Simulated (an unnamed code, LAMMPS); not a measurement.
**Liquid mixture of pyrrole and H2O at 300 K (156 atoms): cost and accuracy of settings**

One fixed geometry of liquid mixture of pyrrole and H2O at 300 K (156 atoms) is solved on a ladder of settings. A setting counts as converged where the r.m.s. difference of forces stays under 1 % of the r.m.s. force.

Program: the unnamed code. Level of theory: Kohn-Sham DFT, PBE+D4, PAW (set soft_2), plane waves. Results are calculated unless marked as measured.

## (1) The starting structure

The cell holds 156 atoms: 60 C, 15 N, 79 H and 2 O. Cell: a = 12.125 Å, b = 12.125 Å, c = 12.125 Å, α = 90.0°, β = 90.0°, γ = 90.0°. 15 pyrrole, 2 H2O placed at random, at 0.971 g/cm³; overlaps pushed apart, then 10 ps at 450 K with MMFF94 bonds, angles, torsions, charges and radii (Halgren, J. Comput. Chem. 17, 490 (1996)) in harmonic and 12-6 forms; SPC/E water (Berendsen, Grigera and Straatsma, J. Phys. Chem. 91, 6269 (1987)). Snapshot after 20 ps at 300 K and fixed volume.

Limits known from the start: The network of contacts between molecules at the start is that of the classical potential that made the cell, and needn't be the one that DFT or experiment would give. The density was typed from a rule of thumb and may lie off the real one at this temperature. Only the Γ point is sampled in the main run, in a cell whose shortest periodic width is 12 Å.

## (2) Making the structure

A classical potential supplies the starting structure, since it reaches far longer times than DFT.

This step: classical MD, MMFF94 bonds, angles, torsions, charges and radii (Halgren, J. Comput. Chem. 17, 490 (1996)) in harmonic and 12-6 forms; SPC/E water (Berendsen, Grigera and Straatsma, J. Phys. Chem. 91, 6269 (1987)) (LAMMPS 22 Jul 2025 - Update 4).

The input, in.lmp:

```
# liquid mixture of pyrrole and H2O
units real
atom_style full
boundary p p p
bond_style harmonic
angle_style harmonic
dihedral_style opls
improper_style harmonic
special_bonds lj 0 0 0.5 coul 0 0 0.75
read_data data.lmp
neigh_modify delay 0 every 1 check yes one 4000
comm_modify cutoff 12.0
timestep 0.5
thermo_style custom step time temp pe press density
thermo_modify norm yes
# push overlapping molecules apart
pair_style soft 2.6
pair_coeff * * 0.0
variable a equal ramp(1,60)
fix ad all adapt 1 pair soft a * * v_a
velocity all create 450 369126 mom yes dist gaussian
fix lim all nve/limit 0.03
fix lan all langevin 450 450 50 369127 zero yes
thermo 1000
run 3000 post no
unfix ad
pair_style lj/cut/coul/long 9.0
pair_modify mix arithmetic tail yes
pair_coeff 1 1 0.0678 3.5860   # C
pair_coeff 2 2 0.0721 3.4070   # N
pair_coeff 3 3 0.0216 2.5400   # H
pair_coeff 4 4 0.0100 1.2000   # H
pair_coeff 5 5 0.1553 3.1660   # O
pair_coeff 6 6 0.0000 1.0000   # H
# [... 19 lines left out ...]
compute msd all msd com yes
thermo 5000
fix md all nvt temp 300 300 100
run 20000 post no
print "== T300: mean square displacement over the hold $(c_msd[4]:%.2f) A^2"
unfix md
uncompute msd
write_dump all custom T300.dump id type xs ys zs modify sort id
```

Run with:

```bash
> lmp -in in.lmp -log none -nocite
```

Numbers of over 12 decimals in the logs are rounded to 6 here.

Output:

```text
LAMMPS (22 Jul 2025 - Update 4)
Reading data file ...
  orthogonal box = (0 0 0) to (12.12516 12.12516 12.12516)
  156 atoms
  orthogonal box = (0 0 0) to (12.12516 12.12516 12.12516)
  154 bonds
  227 angles
  300 dihedrals
  60 impropers
   Step          Time           Temp          PotEng         Press         Density
         0   0              450            0.17604863     3413.3551      0.97099936
      1000   500            396.35135      1.14286        12547.791      0.97099936
      2000   1000           420.88613      1.1035016      10575.002      0.97099936
      3000   1500           447.22431      1.0989463      13375.782      0.97099936
[... 30 lines left out ...]
   Step          Time           Temp          PotEng         Press         Density
[... 4 lines left out ...]
   Step          Time           Temp          PotEng         Press         Density
[... 2 lines left out ...]
     25000   24000          297.18797      0.071068003    4803.9218      0.97099936
     30000   29000          272.42559      0.021059757    1484.3512      0.97099936
     35000   34000          314.6278      -0.0037869293   3174.1659      0.97099936
     37000   36000          285.59067      0.032269834   -1801.9366      0.97099936
== T300: mean square displacement over the hold 18.77 A^2
```

The input also reads data.lmp (atoms, bonds and types; not printed here).

## (3) Plane-wave single point

The first run fixes the reference, at a cutoff of 420 eV.

The input, input.yaml:

```yaml
crystal:
  lattice:
    - [12.12516, 0.0, 0.0]
    - [0.0, 12.12516, 0.0]
    - [0.0, 0.0, 12.12516]
  atoms:
    - { symbol: C, position: [0.29291, 0.13015, 0.9871] }
    - { symbol: C, position: [0.32416, 0.13281, 0.87438] }
    - { symbol: C, position: [0.43104, 0.17581, 0.87252] }
    - { symbol: "N", position: [0.46027, 0.2039, 0.97999] }
    - { symbol: C, position: [0.37864, 0.17316, 0.05208] }
    - { symbol: H, position: [0.2101, 0.10073, 0.01659] }
    - { symbol: H, position: [0.27103, 0.10505, 0.80268] }
    - { symbol: H, position: [0.49237, 0.19222, 0.80718] }
    - { symbol: H, position: [0.53512, 0.2218, 0.00975] }
    - { symbol: H, position: [0.38982, 0.1688, 0.13845] }
    - { symbol: C, position: [0.22381, 0.84485, 0.79417] }
    - { symbol: C, position: [0.12216, 0.79341, 0.78897] }
    - { symbol: C, position: [0.13547, 0.69392, 0.74201] }
    - { symbol: "N", position: [0.24883, 0.6783, 0.72619] }
    - { symbol: C, position: [0.30152, 0.77324, 0.76045] }
    - { symbol: H, position: [0.24562, 0.92196, 0.83404] }
    - { symbol: H, position: [0.04156, 0.82773, 0.81813] }
    - { symbol: H, position: [0.07657, 0.63012, 0.72167] }
    - { symbol: H, position: [0.28249, 0.60706, 0.69701] }
    - { symbol: H, position: [0.39197, 0.77855, 0.76107] }
    - { symbol: C, position: [0.21029, 0.54361, 0.1228] }
    - { symbol: C, position: [0.20681, 0.57051, 0.01006] }
    - { symbol: C, position: [0.27044, 0.48788, 0.95777] }
    - { symbol: "N", position: [0.29608, 0.40896, 0.0327] }
    - { symbol: C, position: [0.27678, 0.45142, 0.13694] }
    - { symbol: H, position: [0.16595, 0.58943, 0.18285] }
    - { symbol: H, position: [0.16798, 0.63982, 0.97122] }
    - { symbol: H, position: [0.27467, 0.47178, 0.87145] }
    - { symbol: H, position: [0.3343, 0.33432, 0.01088] }
    - { symbol: H, position: [0.29953, 0.40914, 0.20926] }
    - { symbol: C, position: [0.6114, 0.57548, 0.42112] }
    - { symbol: C, position: [0.62284, 0.63516, 0.51143] }
    [... 118 atom lines left out ...]
    - { symbol: O, position: [0.04688, 0.75998, 0.26775] }
    - { symbol: H, position: [0.98914, 0.75086, 0.20956] }
    - { symbol: H, position: [0.01071, 0.76641, 0.34159] }
    - { symbol: O, position: [0.2626, 0.7154, 0.3318] }
    - { symbol: H, position: [0.3131, 0.74556, 0.27399] }
    - { symbol: H, position: [0.18485, 0.73647, 0.31408] }
kpoints:
  mp_grid: { grid: [1, 1, 1] }
hamiltonian:
  xc: pbe
  dispersion: d4
scf:
  occupations: { method: fixed }
output:
  forces: true
  stress: true
  populations: intrinsic
  dos:
    method: { smearing: { sigma: 0.08 } }
    de: 0.1
    projected: { site_lists: { C: [C], H: [H], "N": ["N"], O: [O] } }
  eigenvalues: true
  write_density: true
  write_potential: true
  volumetric_format: npy
  elf: true
```

Run with:

```bash
> dft run input.yaml --threads 8 --pin off --max-ram 15872MiB --backend cpu --events-out ev --progress --plain --runs-dir out
```

Output:

```text
Engine: dft, aarch64-unknown-linux-gnu
Pseudopotentials: kind: paw
Pseudopotential: C, paw, valence charge 4, recommended cutoff 420 eV (normal), C.paw
Pseudopotential: N, paw, valence charge 5, recommended cutoff 420 eV (normal), N.paw
Pseudopotential: H, paw, valence charge 1, recommended cutoff 420 eV (normal), H.paw
Pseudopotential: O, paw, valence charge 6, recommended cutoff 420 eV (normal), O.paw
Functional definition: PBE
  parameter kappa = 0.804
  parameter beta = 0.066725
  exchange = pbe_x(kappa = kappa, mu = beta*pi^2/3)
  correlation = pbe_c(beta = beta)
Crystal: 156 atoms, lattice volume = 1782.635 Å³
Basis set: ecut = 420 eV, 34889 PW (Γ), exchange–correlation on 180×180×180 points (8 copies of the dense FFT grid, shifted against one another)
Bands: 359, of which v1, the nominal top of the filled ones, is band 203 counted from 1 (202 counted from 0)
Symmetry: 1 space group operations
Space group: P1 (ITA 1), of the structure as read, at distance tolerance 1.2e-4 Å
k-points: 1
Non-local potential: C, projectors of the file, l = 0: 2, l = 1: 2, l = 2: 1
Non-local potential: N, projectors of the file, l = 0: 2, l = 1: 2, l = 2: 1
Non-local potential: H, projectors of the file, l = 0: 2, l = 1: 1
Non-local potential: O, projectors of the file, l = 0: 2, l = 1: 2, l = 2: 1
PAW form: soft (Blöchl's): semilocal exchange-correlation on the pseudo side does not see the compensation charge
PAW one-centre angular grid: C, 110 points (default); XC on 64 Gauss nodes
PAW one-centre angular grid: N, 110 points (default); XC on 64 Gauss nodes
PAW one-centre angular grid: H, 110 points (default); XC on 64 Gauss nodes
PAW one-centre angular grid: O, 110 points (default); XC on 64 Gauss nodes
Initial density: superposition of atomic densities (neutral atoms: chi_scale 0, normalization atom), corrected by the library's trained network
Initial wavefunctions: pseudopotential atomic-orbital guess
Functional: x = pbe(κ = 0.804, μ = 0.219515), c = pbe(β = 0.066725)
SCF iter   1: F=—  HF=-23212.120736 eV  |F-HF|=—  |Δ(HF+E_count)|=         —  Δρ=7.86e-3  dr2=1.57e0  ethr=1.77e-3  ⟨swp⟩=5.0  Hψ=1247  notcnv=0  defer=151
preconditioner: auto → Resta (q_TF=auto, 2.132 Å⁻¹)  ε∞=2.3  [insulator: Δε(μ)=3.970 eV  Ē_g=15.370 eV  n_scr=256 (ndim 8)  ℏωp=17.7 eV  f_vac=0.226  ε∞_Penn≈2.3]
SCF iter   2: F=—  HF=-23211.781242 eV  |F-HF|=—  |Δ(HF+E_count)|=   3.39e-1  Δρ=3.89e-3  dr2=2.58e-1  ethr=3.87e-4  ⟨swp⟩=2.0  Hψ=526  notcnv=0  defer=152
SCF iter   3: F=—  HF=-23211.776446 eV  |F-HF|=—  |Δ(HF+E_count)|=   4.80e-3  Δρ=1.73e-3  dr2=6.77e-2  ethr=6.35e-5  ⟨swp⟩=2.0  Hψ=413  notcnv=0  defer=154
SCF iter   4: F=—  HF=-23211.779174 eV  |F-HF|=—  |Δ(HF+E_count)|=   2.73e-3  Δρ=5.05e-4  dr2=7.59e-3  ethr=1.67e-5  ⟨swp⟩=3.0  Hψ=415  notcnv=0  defer=154
SCF iter   5: F=—  HF=-23211.781274 eV  |F-HF|=—  |Δ(HF+E_count)|=   2.10e-3  Δρ=1.92e-4  dr2=7.67e-4  ethr=1.87e-6  ⟨swp⟩=3.0  Hψ=618  notcnv=0  defer=154
SCF iter   6: F=—  HF=-23211.781432 eV  |F-HF|=—  |Δ(HF+E_count)|=   1.58e-4  Δρ=1.05e-4  dr2=2.16e-4  ethr=1.89e-7  ⟨swp⟩=2.0  Hψ=413  notcnv=0  defer=154
SCF iter   7: F=—  HF=-23211.781401 eV  |F-HF|=—  |Δ(HF+E_count)|=   3.14e-5  Δρ=2.08e-5  dr2=9.57e-6  ethr=5.33e-8  ⟨swp⟩=2.0  Hψ=412  notcnv=0  defer=154
SCF iter   8: F=—  HF=-23211.783836 eV  |F-HF|=—  |Δ(HF+E_count)|=   2.43e-3  Δρ=1.10e-5  dr2=2.75e-6  ethr=2.36e-9  ⟨swp⟩=2.0  Hψ=410  notcnv=0  defer=151
SCF iter   9: F=—  HF=-23211.783835 eV  |F-HF|=—  |Δ(HF+E_count)|=   4.38e-7  Δρ=3.21e-6  dr2=2.20e-7  ethr=6.77e-10  ⟨swp⟩=2.0  Hψ=395  notcnv=0  defer=152
SCF iter  10: F=-23211.783835 eV  HF=-23211.783835 eV  |F-HF|=2.57e-8  |Δ(HF+E_count)|=   1.88e-9  Δρ=1.32e-6  dr2=3.81e-8  ethr=2.46e-11  ⟨swp⟩=24.0  Hψ=3512  notcnv=0
SCF 1 converged in 10 iterations: F = -23211.783835 eV  dr2 = 3.81e-8
  greatest PAW one-centre occupation: 0.862 electrons in one spin orbital (limit 2), on the O atom at site 153 (counted from 0), in its partial waves of l = 0
WARN: The input density's exchange-correlation potential varies sharply where the density is thin. Do not read a vacuum level from v_tot or v_xc, or from such a field of the output density. On a cell that repeats whose density bears no net charge and no dipole along the vacuum's axis use v_es (v_loc + v_h of the components); [...]
SCF converged after 10 iterations
Free energy (F): -23211.783835 eV
Harris-Foulkes:  -23211.783835 eV  (|F-HF|=2.57e-8)
Internal energy: -23211.783835 eV  (E = F + TS)
E sigma→0 (E₀):  -23211.783835 eV
Fermi energy:    0.073669 eV
--- Per-component energies (eV) ---
  E_band       = -3175.155133
  E_kinetic    = 8893.774287
  E_local      = -29964.948477  (includes V_loc(G=0)·N_el)
  E_nonlocal   = 2567.700905
  E_hartree    = 10976.310674
  E_xc         = -4618.445208
  E_vxc        = -5784.430163  (∫ρ·V_xc dr)
  E_paw        = -8246.404597  (= ΣΔE_a)
  E_vpaw       = -839.773054  (= ΣTr[D̂ρ^β])
  E_aug_tail   = -0.098775  (compensation charges beyond the density's cutoff)
  E_ewald      = -2811.242535
  E_disp       = -8.430109  (pairwise vdW)
  E_smearing   = -0.000000  (= −TS)
  E_closure    = 0.000000  (closes the sum)
  Σ components = -23211.783835   (vs F -23211.783835, Δ=0.00e0)
--- Forces (eV/Å), atoms counted from 1 ---
  atom   1  C     -1.06974808    -0.24973644     0.74598426
  atom   2  C     -0.02668077    -0.09154623    -0.60728308
  atom   3  C      0.58986472     0.51106006     0.11096007
  atom   4  N     -0.74196470    -0.80877310    -0.32798441
  atom   5  C     -1.08286455    -0.83916507    -1.84710124
  atom   6  H      1.10648291     0.35528300    -0.19116437
  atom   7  H      0.97863237     0.56744344     1.01635052
  atom   8  H     -0.62064907    -0.15409834     0.28474314
  atom   9  H      0.97281264     0.32301548    -0.14924974
  atom  10  H      0.18391983     0.28860300     0.96598669
  atom  11  C      0.77722310     1.89897803     1.56836126
  atom  12  C     -2.82120911     1.46902750     0.67421015
  atom  13  C      1.10175693    -1.97459903    -0.54104125
  atom  14  N     -0.86523502     0.15417577     0.00086350
[...]
atom 155  H     -1.26967062    -0.27066695     0.87295771
  atom 156  H      0.85812952    -0.15719424    -0.50130538
  max |Σ_I F_I| component: 5.87e-5 eV/Å
--- Stress (GPa, compression-positive) ---
        0.089227      -0.572644       0.246887
       -0.572643       3.191767       0.225850
        0.246887       0.225850       1.692326
  P = ⅓ Tr σ = 1.6578 GPa (16.578 kbar)
--- Band table (eV) ---
  k-point 0: bands = ["-20.1390", "-20.0354", "-19.9121", "-19.8697", [... 343 levels ...], "10.3081", "10.3409", "10.3426", "10.3812", "10.4635", "10.4747", "10.5308", "10.5592", "10.5878", "10.6235", "10.6664", "10.7153"]
--- intrinsic populations: 156 sites ---
  site symbol       q [e]
     0      C      4.2416
     1      C      4.2381
     2      C      4.1561
[...]
155      H      0.6271
  spilling = 0.000000 (of n_electrons = 406.000000)
```

Run time: 14 s. Hardware: 8 threads of Arm Neoverse V2, shared host; peak memory 2.2 GiB.

The program notes that the exchange-correlation potential is rough where the density is thin.

Read from the output:

| Property | Result |
| --- | --- |
| free energy | -23211.7838 eV |
| free energy per atom | -148.7935 eV/atom |
| SCF cycles | 10 |
| pressure | 1.658 GPa |
| r.m.s. force component | 1.052 eV/Å |
| longest force | 5.282 eV/Å |
| Fermi energy | 0.07367 eV |
| gap (highest filled to lowest empty level) | 3.624 eV |

The r.m.s. force component of 1.1 eV/Å and the pressure of 1.7 GPa set the scale for the differences below.

## (4) Norm-conserving potentials (1240 eV)

The potentials are swapped, which tests an error that a higher cutoff doesn't remove. Both sets freeze the same number of core electrons. Besides, the cutoff goes from 420 to 1240 eV.

This step: Kohn-Sham DFT, PBE+D4, norm-conserving pseudopotentials, plane waves (unnamed code).

input.yaml, the sections that differ from step 3:

```yaml
hamiltonian:
  xc: pbe
  dispersion: d4
  pseudopotentials: { kind: nc }
output:
  forces: true
  stress: true
  populations: true
  dos:
    method: { smearing: { sigma: 0.08 } }
    de: 0.1
    projected: { site_lists: { C: [C], H: [H], "N": ["N"], O: [O] } }
  eigenvalues: true
# crystal, kpoints, scf: as in step 3
```

Output:

```text
[...]
Crystal: 156 atoms, lattice volume = 1782.635 Å³
Basis set: ecut = 1240 eV, 176909 PW (Γ), exchange–correlation on 288×288×288 points (8 copies of the dense FFT grid, shifted against one another)
Bands: 359, of which v1, the nominal top of the filled ones, is band 203 counted from 1 (202 counted from 0)
Symmetry: 1 space group operations
[...]
k-points: 1
[...]
SCF iter   1: F=—  HF=-16542.952001 eV  |F-HF|=—  |Δ(HF+E_count)|=         —  Δρ=1.11e-1  dr2=2.62e2  ethr=3.10e-3  ⟨swp⟩=5.0  Hψ=1472  notcnv=0  defer=148
[...]
SCF iter  11: F=—  HF=-16449.144060 eV  |F-HF|=—  |Δ(HF+E_count)|=   1.42e-6  Δρ=4.25e-6  dr2=3.63e-7  ethr=1.06e-9  ⟨swp⟩=2.0  Hψ=411  notcnv=0  defer=154
SCF iter  12: F=-16449.144060 eV  HF=-16449.144060 eV  |F-HF|=4.03e-8  |Δ(HF+E_count)|=   1.85e-7  Δρ=1.46e-6  dr2=5.12e-8  ethr=2.46e-11  ⟨swp⟩=23.0  Hψ=4140  notcnv=0
SCF 1 converged in 12 iterations: F = -16449.144060 eV  dr2 = 5.12e-8
SCF converged after 12 iterations
Free energy (F): -16449.144060 eV
[...]
Internal energy: -16449.144060 eV  (E = F + TS)
E sigma→0 (E₀):  -16449.144060 eV
Fermi energy:    0.080421 eV
[...]
Σ components = -16449.144060   (vs F -16449.144060, Δ=0.00e0)
--- Forces (eV/Å), atoms counted from 1 ---
  atom   1  C     -1.08832152    -0.25597129     0.74979739
  atom   2  C     -0.03641659    -0.09800722    -0.62019585
  atom   3  C      0.60488179     0.51766620     0.08861263
  atom   4  N     -0.70575416    -0.80514478    -0.31007254
[...]
atom 156  H      0.87658580    -0.17085757    -0.49291622
  max |Σ_I F_I| component: 9.36e-5 eV/Å
--- Stress (GPa, compression-positive) ---
        0.064079      -0.570849       0.245380
       -0.570849       3.173265       0.224407
        0.245380       0.224407       1.668643
  P = ⅓ Tr σ = 1.6353 GPa (16.353 kbar)
--- Band table (eV) ---
[...]
--- Löwdin populations: 156 sites ---
  site symbol       q [e]
     0      C      4.1775
     1      C      4.1784
     2      C      4.0808
[...]
155      H      0.6236
  spilling = 0.013558 (of n_electrons = 406.000000)
```

Run time: 53 s. Hardware: 8 threads; peak memory 8 GiB.

Forces differ from the reference by 15 meV/Å r.m.s., 1.5 % of their size; the pressure by -0.022 GPa. It took 53 s and 12 cycles; the reference's time can't be set against it, since the two runs asked for unlike analyses.

## (5) Dispersion D3(BJ)+ATM

One dispersion term is swapped for another; the reference holds D4. Such a term doesn't depend on the density, so the levels stay.

This step: Kohn-Sham DFT, PBE+D3(BJ) with three-body term, PAW (set soft_2), plane waves (unnamed code).

input.yaml, as its differences from that of step 4:

```diff
@@ -11,4 +11,3 @@
   xc: pbe
-  dispersion: d4
-  pseudopotentials: { kind: nc }
+  dispersion: d3bjatm
 scf:
@@ -20,3 +19,3 @@
   dos:
-    method: { smearing: { sigma: 0.08 } }
+    method: { smearing: { sigma: 0.15 } }
     de: 0.1
```

Output:

```text
[...]
Crystal: 156 atoms, lattice volume = 1782.635 Å³
Basis set: ecut = 420 eV, 34889 PW (Γ), exchange–correlation on 180×180×180 points (8 copies of the dense FFT grid, shifted against one another)
Bands: 359, of which v1, the nominal top of the filled ones, is band 203 counted from 1 (202 counted from 0)
Symmetry: 1 space group operations
[...]
k-points: 1
[...]
SCF iter   1: F=—  HF=-23211.938338 eV  |F-HF|=—  |Δ(HF+E_count)|=         —  Δρ=7.86e-3  dr2=1.57e0  ethr=1.77e-3  ⟨swp⟩=5.0  Hψ=1247  notcnv=0  defer=151
[...]
SCF iter   9: F=—  HF=-23211.601437 eV  |F-HF|=—  |Δ(HF+E_count)|=   4.38e-7  Δρ=3.21e-6  dr2=2.20e-7  ethr=6.77e-10  ⟨swp⟩=2.0  Hψ=395  notcnv=0  defer=152
SCF iter  10: F=-23211.601437 eV  HF=-23211.601437 eV  |F-HF|=2.56e-8  |Δ(HF+E_count)|=   1.35e-9  Δρ=1.32e-6  dr2=3.80e-8  ethr=2.46e-11  ⟨swp⟩=19.0  Hψ=2647  notcnv=0
SCF 1 converged in 10 iterations: F = -23211.601437 eV  dr2 = 3.80e-8
[...]
SCF converged after 10 iterations
Free energy (F): -23211.601437 eV
[...]
Internal energy: -23211.601437 eV  (E = F + TS)
E sigma→0 (E₀):  -23211.601437 eV
Fermi energy:    0.073669 eV
[...]
Σ components = -23211.601437   (vs F -23211.601437, Δ=0.00e0)
--- Forces (eV/Å), atoms counted from 1 ---
  atom   1  C     -1.10859089    -0.26409592     0.76844348
  atom   2  C     -0.03687354    -0.09868278    -0.63086955
  atom   3  C      0.62193324     0.51848651     0.05179555
  atom   4  N     -0.73029431    -0.80379443    -0.32818300
[...]
atom 156  H      0.84949189    -0.15074450    -0.50436420
  max |Σ_I F_I| component: 6.40e-5 eV/Å
--- Stress (GPa, compression-positive) ---
        0.309024      -0.594918       0.262437
       -0.594918       3.372485       0.246455
        0.262437       0.246455       1.873941
  P = ⅓ Tr σ = 1.8518 GPa (18.518 kbar)
--- Band table (eV) ---
[...]
--- Löwdin populations: 156 sites ---
  site symbol       q [e]
     0      C      4.1867
     1      C      4.1869
     2      C      4.1025
[...]
155      H      0.6199
  spilling = 0.012935 (of n_electrons = 406.000000)
```

The job ended after 13 s (8 threads; peak memory 2.2 GiB).

Forces differ from the reference by 28 meV/Å r.m.s., 2.6 % of their size; the pressure by +0.19 GPa.

(Part 1 of 4 ends here.)

[Logs are printed without paths, hosts, clocks, repeated set-up lines and the standing remarks that a program may print on its own settings, such as how far it seeks lower states.]

[Hosts, paths, dates, database ids (printed as entryN), source tags and the programs' standing remarks are cut or masked in the printed files.]

[The MMFF94 radii named for the starting cell were scaled by 0.96; in molecules described by MMFF94, hydrogen bound to N, O or S took a small fixed 12-6 site in their place.]
